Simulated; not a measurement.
# Bands by layer and vacuum level of bilayer SnO, part 2 of 2

Wanted: the bands by layer, the work function or ionisation potential, and valence spectra of bilayer SnO. Spin–orbit coupling is left out of the bands unless a step names it.

DFT, LDA, plane-wave PAW, default files, scalar-relativistic.

So far, gap on the k-mesh (eV): step 2 (the crystal that the slab is cut from) 0.141.

**4. Bands by layer (continued)**

Simulated valence spectra by photon energy, shown to 13 eV, since a deeper line would dwarf them at some energies; the 100 % can be that line's tail at the edge; this run's widths, added to any smearing of the DOS itself: Gaussian 0.3 eV, Lorentzian 0.1 eV plus 0.05 an eV of depth. Intensity against binding energy, zero at the valence-band maximum; values in % of the maximum within 13 eV:

| binding energy (eV) | 21.2 eV | 60 eV | 100 eV | 1486.7 eV | 5414.7 eV |
| --- | --- | --- | --- | --- | --- |
| -1.0 | 1.21 | 3.08 | 1.71 | 3.55 | 1.57 |
| -0.5 | 1.84 | 3.76 | 2.37 | 4.46 | 2.46 |
| 0.0 | 8.23 | 9.93 | 9.05 | 15.1 | 14.7 |
| 0.5 | 11.1 | 11.9 | 10.9 | 19.2 | 18.9 |
| 1.0 | 14.3 | 14.5 | 13.8 | 21.5 | 19.9 |
| 1.5 | 70.5 | 62.0 | 65.9 | 97.9 | 97.9 |
| 2.0 | 45.0 | 42.4 | 43.6 | 57.6 | 56.7 |
| 2.5 | 92.9 | 91.2 | 92.0 | 53.1 | 45.5 |
| 3.0 | 99.8 | 99.8 | 99.8 | 36.5 | 23.9 |
| 3.5 | 85.2 | 85.9 | 85.3 | 33.5 | 20.5 |
| 4.0 | 86.8 | 88.3 | 87.3 | 33.1 | 18.2 |
| 4.5 | 77.6 | 79.7 | 78.5 | 32.1 | 17.8 |
| 5.0 | 82.7 | 83.7 | 82.5 | 36.2 | 21.2 |
| 5.5 | 95.3 | 95.3 | 94.5 | 47.5 | 30.8 |
| 6.0 | 92.5 | 93.8 | 93.4 | 59.0 | 42.6 |
| 6.5 | 65.1 | 68.2 | 67.1 | 48.6 | 35.7 |
| 7.0 | 36.8 | 43.4 | 42.9 | 43.1 | 35.3 |
| 7.5 | 27.3 | 35.1 | 34.4 | 41.0 | 35.9 |
| 8.0 | 36.7 | 46.1 | 46.1 | 56.4 | 54.2 |
| 8.5 | 40.7 | 50.3 | 49.8 | 61.6 | 61.3 |
| 9.0 | 33.0 | 41.8 | 39.7 | 52.2 | 51.2 |
| 9.5 | 13.0 | 20.8 | 16.7 | 26.6 | 21.6 |
| 10.0 | 4.82 | 12.8 | 7.59 | 16.4 | 9.11 |
| 10.5 | 2.70 | 11.3 | 5.38 | 14.6 | 6.24 |
| 11.0 | 1.81 | 11.2 | 4.64 | 14.7 | 5.33 |
| 11.5 | - | 11.8 | 4.40 | 15.5 | 5.09 |
| 12.0 | - | 12.7 | 4.43 | 16.9 | 5.16 |
| 12.5 | - | 13.9 | 4.65 | 18.6 | 5.46 |

Maxima picked by a test of local sharpness, so broad peaks and shoulders can be missing; peaks within 0.45 eV of a curve's cut are left out. Valence peaks, by row, the first 40 of 50 rows:

| photon energy (eV) | binding energy (eV) | height (% of the maximum within 13 eV) | main shell | its share (%) |
| --- | --- | --- | --- | --- |
| 21.2 | 8.453 | 40.78 | O 2p | 97.18 |
| 21.2 | 5.853 | 95.47 | O 2p | 90.18 |
| 21.2 | 5.403 | 96.87 | O 2p | 91.2 |
| 21.2 | 4.803 | 83.58 | O 2p | 93 |
| 21.2 | 3.803 | 89.33 | O 2p | 93.43 |
| 21.2 | 3.003 | 100 | O 2p | 94.55 |
| 21.2 | 2.753 | 99.67 | O 2p | 94.37 |
| 21.2 | 1.503 | 72.01 | O 2p | 74.16 |
| 21.2 | 0.603 | 11.84 | O 2p | 80.75 |
| 21.2 | 0.05296 | 8.729 | O 2p | 88.02 |
| 60 | 21.2 | 2385 | Sn 4d | 99.61 |
| 60 | 8.453 | 50.46 | O 2p | 77 |
| 60 | 5.853 | 96.47 | O 2p | 87.49 |
| 60 | 5.403 | 96.7 | O 2p | 89.57 |
| 60 | 4.753 | 85.15 | O 2p | 89.53 |
| 60 | 3.803 | 90.14 | O 2p | 90.77 |
| 60 | 3.003 | 100 | O 2p | 92.69 |
| 60 | 2.753 | 99.51 | O 2p | 92.65 |
| 60 | 1.503 | 63.31 | O 2p | 82.7 |
| 60 | 0.603 | 12.44 | O 2p | 75.36 |
| 60 | 0.05296 | 10.4 | O 2p | 72.48 |
| 100 | 21.2 | 558.8 | Sn 4d | 96.99 |
| 100 | 18.25 | 86.4 | O 2s | 58.25 |
| 100 | 8.453 | 50.03 | O 2p | 80.29 |
| 100 | 5.853 | 96.21 | O 2p | 90.71 |
| 100 | 5.403 | 95.7 | O 2p | 93.58 |
| 100 | 4.753 | 83.95 | O 2p | 93.89 |
| 100 | 3.803 | 89.43 | O 2p | 94.6 |
| 100 | 3.003 | 100 | O 2p | 95.84 |
| 100 | 2.753 | 99.79 | O 2p | 95.53 |
| 100 | 1.503 | 67.32 | O 2p | 80.42 |
| 100 | 0.603 | 11.5 | O 2p | 84.29 |
| 100 | 0.05296 | 9.541 | O 2p | 81.66 |
| 1487 | 21.2 | 3095 | Sn 4d | 99.07 |
| 1487 | 8.453 | 61.73 | Sn 5s | 69.72 |
| 1487 | 5.953 | 59.8 | Sn 5p | 30.09 |
| 1487 | 3.753 | 35.84 | Sn 5p | 31.86 |
| 1487 | 2.253 | 65.12 | Sn 5s | 52.43 |
| 1487 | 1.503 | 100 | Sn 5s | 57.78 |
| 1487 | 0.603 | 20.28 | Sn 5s | 55.1 |

From the valence-band maximum. The planar mean, electrostatic potential by z:

z (Å), planar mean, electrostatic potential (eV) and a bar from the least value:
```
      0.0       4.63 ##############################
      0.5       4.63 ##############################
      1.0       4.63 ##############################
      1.5       4.63 ##############################
      2.0       4.63 ##############################
      2.5       4.63 ##############################
      3.0       4.63 ##############################
      3.5       4.63 ##############################
      4.0       4.63 ##############################
      4.5       4.62 ##############################
      5.0       4.58 ##############################
      5.5       4.45 ##############################
      6.0       3.96 ############################
      6.5       2.28 #########################
      7.0      -1.71 ###############
      7.5      -0.91 #################
      8.0      -2.28 ##############
      8.5      -7.72 ##
      9.0      -8.35 
      9.5      -3.12 ############
     10.0      -0.69 ##################
     10.5      -2.23 ##############
     11.0      -0.07 ###################
     11.5      -1.99 ###############
     12.0      -1.03 #################
     12.5      -1.93 ###############
     13.0      -7.49 ##
     13.5      -8.45 
     14.0      -3.53 ###########
     14.5      -0.72 ##################
     15.0      -2.01 ###############
     15.5       1.28 ######################
     16.0       3.68 ############################
     16.5       4.37 #############################
     17.0       4.56 ##############################
     17.5       4.61 ##############################
     18.0       4.63 ##############################
     18.5       4.63 ##############################
     19.0       4.63 ##############################
     19.5       4.63 ##############################
     20.0       4.63 ##############################
     20.5       4.63 ##############################
     21.0       4.63 ##############################
     21.5       4.63 ##############################
```

The intensity has structure finer than the step of the table below, so its rows give means over 1 eV, whole bins alone (the curve runs from -23.6 to 1.47 eV). Peaks (eV: height): O K -2.9: 99.9; O K, E along x -2.8: 134; O K, E along y -2.8: 134; O K, E along z -5.4: 139, -1.5: 88.5.

Shapes are the site's partial DOS without matrix elements, which overweights lines from ligand s bands. Intensity against emission energy less the core level's binding energy, zero at the valence-band maximum; means over each step; values in % of the unpolarised maximum:

| emission energy less the core level's binding energy (eV) | O K | O K, E along x | O K, E along y | O K, E along z |
| --- | --- | --- | --- | --- |
| -23 | 0.417 | 0.441 | 0.441 | 0.368 |
| -22 | 1.22 | 1.30 | 1.30 | 1.07 |
| -21 | 1.97 | 2.09 | 2.09 | 1.72 |
| -20 | 0.910 | 1.03 | 1.03 | 0.679 |
| -19 | 0.756 | 0.948 | 0.948 | 0.372 |
| -18 | 0.689 | 0.869 | 0.869 | 0.328 |
| -17 | 0.490 | 0.567 | 0.567 | 0.336 |
| -16 | 0.438 | 0.468 | 0.468 | 0.379 |
| -15 | 0.500 | 0.521 | 0.521 | 0.458 |
| -14 | 0.626 | 0.649 | 0.649 | 0.581 |
| -13 | 0.845 | 0.877 | 0.877 | 0.780 |
| -12 | 1.25 | 1.31 | 1.31 | 1.14 |
| -11 | 2.22 | 2.36 | 2.36 | 1.96 |
| -10 | 6.93 | 7.49 | 7.49 | 5.80 |
| -9 | 31.3 | 35.0 | 35.0 | 23.9 |
| -8 | 37.4 | 40.6 | 40.6 | 31.0 |
| -7 | 41.7 | 45.7 | 45.7 | 33.7 |
| -6 | 83.6 | 73.5 | 73.5 | 104 |
| -5 | 86.3 | 67.3 | 67.3 | 124 |
| -4 | 86.0 | 84.2 | 84.2 | 89.7 |
| -3 | 95.4 | 124 | 124 | 38.2 |
| -2 | 56.1 | 58.4 | 58.4 | 51.5 |
| -1 | 22.9 | 13.2 | 13.2 | 42.3 |
| 0 | 6.60 | 4.19 | 4.19 | 11.4 |

The spectra weight each projected shell by its atomic cross section (Dirac–Hartree–Slater) and angular factor, for linear light with the analyser at 30° from the polarisation. Broadening, on top of any smearing of the DOS itself: a Gaussian of 0.3 eV and a Lorentzian of 0.1 eV plus 0.05 times the binding energy (full widths), Fermi edge at 300 K. Each atom is damped by exp[−depth/(λ cos θ)], θ = 75° from the normal, λ from the universal curve. Curves are cut 10 eV under the photon energy, above any shell that the free atom's threshold puts out of reach, or at the lower edge of the window: 11.2 eV at 21.2 eV, 23.7 eV at 60 eV, 23.7 eV at 100 eV, 23.7 eV at 1486.7 eV and 23.7 eV at 5414.7 eV. Dipole terms alone, which is rough above 3 keV; no background, satellites or final-state effects.

How the area divides among the shells (%):

| shell | 21.2 eV | 60 eV | 100 eV | 1486.7 eV | 5414.7 eV |
| --- | --- | --- | --- | --- | --- |
| Sn 5s | 0.0 | 0.3 | 1.6 | 3.0 | 13.4 |
| Sn 5p | 9.0 | 0.1 | 0.2 | 1.7 | 4.7 |
| Sn 4d | 0.0 | 88.6 | 59.5 | 89.8 | 75.1 |
| O 2s | 0.0 | 1.7 | 10.5 | 4.9 | 6.6 |
| O 2p | 91.0 | 9.3 | 28.2 | 0.6 | 0.2 |

Regions along c: top from 12.7 to 18.5 Å, middle from 9.3 to 12.7 Å.

States with weight above 0.08 nearest the zero at M of the zone, within the window kept, -7.7 to 4.9 eV (levels that the program groups as degenerate share a row):

| E (eV) | weight, total | weight, top | weight, middle |
| --- | --- | --- | --- |
| -5.70 | 2.00 | 0.71 | 0.64 |
| -5.32 | 2.00 | 0.80 | 0.48 |
| -2.47 | 2.00 | 0.31 | 1.38 |
| -2.33 | 2.00 | 0.96 | 0.12 |
| -2.31 | 2.00 | 0.97 | 0.08 |
| -1.59 | 2.00 | 0.88 | 0.25 |
| 0.58 | 2.00 | 0.35 | 1.31 |
| 2.77 | 2.00 | 0.88 | 0.25 |
| 3.68 | 2.00 | 0.87 | 0.27 |

States with weight above 0.08 nearest the zero at Γ of the zone, within the window kept, -7.7 to 4.9 eV (levels that the program groups as degenerate share a row):

| E (eV) | weight, total | weight, top | weight, middle |
| --- | --- | --- | --- |
| -3.50 | 1.00 | 0.42 | 0.20 |
| -3.44 | 1.00 | 0.42 | 0.19 |
| -3.03 | 2.00 | 0.95 | 0.14 |
| -3.02 | 2.00 | 0.95 | 0.14 |
| -1.57 | 1.00 | 0.41 | 0.21 |
| -0.02 | 1.00 | 0.32 | 0.39 |
| 1.95 | 1.00 | 0.43 | 0.14 |
| 2.03 | 1.00 | 0.42 | 0.18 |
| 2.49 | 1.00 | 0.41 | 0.19 |
| 3.25 | 2.00 | 0.27 | 1.48 |

States with weight above 0.08 nearest the zero at X of the zone, within the window kept, -7.7 to 4.9 eV (levels that the program groups as degenerate share a row):

| E (eV) | weight, total | weight, top | weight, middle |
| --- | --- | --- | --- |
| -7.46 | 2.00 | 0.92 | 0.20 |
| -5.48 | 2.00 | 0.78 | 0.50 |
| -5.15 | 2.00 | 0.85 | 0.37 |
| -4.82 | 2.00 | 0.89 | 0.26 |
| -4.78 | 2.00 | 0.95 | 0.14 |
| -2.34 | 2.00 | 0.55 | 0.91 |
| -1.51 | 2.00 | 0.87 | 0.29 |
| 1.98 | 2.00 | 0.96 | 0.10 |
| 3.57 | 2.00 | 0.49 | 1.07 |

The largest force component on a free atom is 0.096 eV/Å. The relaxation held a dispersion term that this run leaves out, so the two needn't agree; the term doesn't enter the levels.

**5. Other settings: basis.ecutwfc = "400 eV"**

This step: DFT, LDA, plane-wave PAW, default files, scalar-relativistic; changed: basis.ecutwfc = "400 eV".

Some settings are changed to see whether the read-outs move.

input.yaml reads:

```yaml
crystal:
  lattice:
    - [3.7240277757, 0.0, 0.0]
    - [0.0, 3.7240277757, 0.0]
    - [0.0, 0.0, 22.13437104]
  atoms:
    - { symbol: Sn, position: [0.5, 0.0, 0.6549372539] }
    - { symbol: O, position: [0.5, 0.5, 0.6024915804] }
    - { symbol: O, position: [0.0, 0.0, 0.6024915804] }
    - { symbol: Sn, position: [0.0, 0.5, 0.5501468425] }
    - { symbol: Sn, position: [0.5, 0.0, 0.4498531575] }
    - { symbol: O, position: [0.5, 0.5, 0.3975084196] }
    - { symbol: O, position: [0.0, 0.0, 0.3975084196] }
    - { symbol: Sn, position: [0.0, 0.5, 0.3450627461] }
kpoints:
  mp_grid: { grid: [8, 8, 1] }
scf:
  occupations: { method: fermi_dirac, width: 0.02 }
  n_extra_bands: 9
hamiltonian:
  xc: lda
  pseudopotentials: { kind: paw }
output:
  forces: true
  write_potential: true
  volumetric_format: []
  dos:
    projected: true
    de: 0.05
    e_range: [-30, 12]
    method: { smearing: { sigma: 0.12, scheme: gaussian } }
basis:
  ecutwfc: "400 eV"
```

Run with:

```console
dft run input.yaml --threads 4 --pin off --max-ram 12288MiB --backend cpu --events-out ev --progress --plain --runs-dir out
```

Wall time 5.3 s (4 threads of Arm Neoverse V1, shared host); peak memory 0.68 GiB.

This step gave:

```yaml
free_energy: -25739.1337 eV
fermi_energy: 2.118 eV
gap_on_the_k_mesh: 0.5776 eV
share_of_occupied_states_in_no_projected_shell: 0.0032 of the occupied states in the window
```

Simulated valence spectra by photon energy, shown to 13 eV, since a deeper line would dwarf them at some energies; the 100 % can be that line's tail at the edge; this run's widths, added to any smearing of the DOS itself: Gaussian 0.2 eV, Lorentzian 0.2 eV plus 0.03 an eV of depth. Table of intensity by binding energy, zero at the valence-band maximum; values in % of the maximum within 13 eV:

| binding energy (eV) | 21.2 eV | 40.8 eV | 100 eV | 1486.7 eV | 5414.7 eV |
| --- | --- | --- | --- | --- | --- |
| -1.0 | 1.39 | 1.60 | 1.66 | 3.62 | 1.89 |
| -0.5 | 2.19 | 2.38 | 2.50 | 4.87 | 3.11 |
| 0.0 | 8.15 | 8.33 | 9.01 | 15.8 | 14.9 |
| 0.5 | 11.2 | 10.7 | 11.4 | 20.9 | 19.9 |
| 1.0 | 14.2 | 13.4 | 14.0 | 23.2 | 21.5 |
| 1.5 | 63.5 | 58.1 | 60.9 | 97.8 | 97.7 |
| 2.0 | 42.1 | 39.8 | 41.5 | 58.5 | 56.7 |
| 2.5 | 91.4 | 90.4 | 91.1 | 59.0 | 47.2 |
| 3.0 | 99.6 | 99.6 | 99.6 | 43.4 | 26.4 |
| 3.5 | 84.4 | 84.3 | 84.6 | 39.0 | 22.4 |
| 4.0 | 87.0 | 87.3 | 87.6 | 38.8 | 20.2 |
| 4.5 | 77.0 | 77.4 | 77.9 | 37.1 | 19.7 |
| 5.0 | 81.0 | 80.7 | 81.2 | 41.3 | 23.1 |
| 5.5 | 95.2 | 94.2 | 95.1 | 53.9 | 33.3 |
| 6.0 | 93.8 | 93.0 | 95.1 | 67.3 | 46.7 |
| 6.5 | 65.6 | 65.1 | 66.9 | 53.3 | 37.7 |
| 7.0 | 36.7 | 37.8 | 40.9 | 45.3 | 36.3 |
| 7.5 | 26.4 | 28.2 | 31.1 | 40.5 | 34.7 |
| 8.0 | 38.2 | 40.8 | 44.8 | 59.4 | 55.8 |
| 8.5 | 43.2 | 45.8 | 49.5 | 66.0 | 63.9 |
| 9.0 | 35.7 | 37.6 | 40.3 | 57.0 | 54.8 |
| 9.5 | 12.2 | 13.4 | 14.4 | 25.3 | 20.3 |
| 10.0 | 4.34 | 5.43 | 5.84 | 14.7 | 8.28 |
| 10.5 | 2.46 | 3.60 | 3.90 | 13.0 | 5.81 |
| 11.0 | 1.68 | 2.91 | 3.17 | 13.1 | 5.05 |
| 11.5 | - | 2.61 | 2.87 | 13.8 | 4.87 |
| 12.0 | - | 2.49 | 2.77 | 14.9 | 4.97 |
| 12.5 | - | 2.49 | 2.81 | 16.5 | 5.27 |

Spectra as before, but with a recipe of its own (widths, and in some runs the light), which changes peak heights and what is resolved: Gaussian 0.2 eV, Lorentzian 0.2 eV plus 0.03 times the binding energy, linear light, analyser at 54.7°, emission 0° from the normal, Fermi edge at 20 K; some photon energies differ too.

The two runs compared:

| quantity | this run | base run | difference |
| --- | --- | --- | --- |
| ionisation potential, upper face (eV) | 4.632 | 4.6316 | 4.0e-4 |
| upper vacuum level less the lowest empty level (Kohn–Sham affinity) (eV) | 4.0543 | 4.0538 | 5.0e-4 |
| gap on the k-mesh (eV) | 0.57762 | 0.57781 | -1.9e-4 |

The ionisation potential, upper vacuum level less the lowest empty level (Kohn–Sham affinity) and gap on the k-mesh move by 0.00 eV at most against the base run, so this change doesn't matter for them.

**6. Summary of results**

```json
{"ionisation potential": "4.63 eV", "electron affinity (Kohn–Sham)": "4.05 eV"}
```

**Reading.** The valence top of bilayer SnO lies 4.63 eV below the vacuum and the lowest empty level 4.05 eV. The gap on the path is indirect, from a point between M and Γ to M. The scalar-relativistic gap is 0.44 eV wider than in the crystal as given, the usual direction, since the bands that disperse along the stacking narrow in few sheets; relaxation of the sheet may add to it. At 21.2 eV the valence spectrum has its highest listed peaks within 10.8 eV at 2.8 eV (O 2p), 3.0 eV (O 2p), 3.8 eV (O 2p), 5.4 eV (O 2p) and 5.9 eV (O 2p). At 1486.7 eV the valence spectrum has its highest listed peaks within 13 eV at 1.5 eV (Sn 5s), 2.3 eV (Sn 5s), 3.8 eV (mixed, Sn 5p leading), 6.0 eV (mixed, Sn 5p leading) and 8.5 eV (Sn 5s), and the deeper Sn 4d line at 21.2 eV is higher still (without the spin–orbit splitting that a measurement shows). The shell named is the one with most of the intensity, cross sections included, not always the one with most states there. In the main run, from 1486.7 eV towards hard X-rays the Sn 5s share grows by 10 points, as its cross section falls more slowly with photon energy than those of the shells it gains on. Semilocal functionals put filled localised shells such as Sn 4d too near the top of the filled states. Spin–orbit coupling is left out, which matters for the heavy atoms here. The affinity uses the Kohn–Sham gap, which is too small, so the true affinity is lower and the true ionisation potential usually higher.

[Logs are printed without paths, hosts, clocks, repeated set-up lines and the standing remarks that a program may print on its own settings, such as how far it seeks lower states.]

[Hosts, paths, dates, database ids (printed as entryN), source tags and the programs' standing remarks are cut or masked in the printed files.]

[Maps of the electrostatic potential energy from the program leave out the sawtooth potential of an applied field or a dipole correction, so their vacuum need not be flat; work functions include it.]
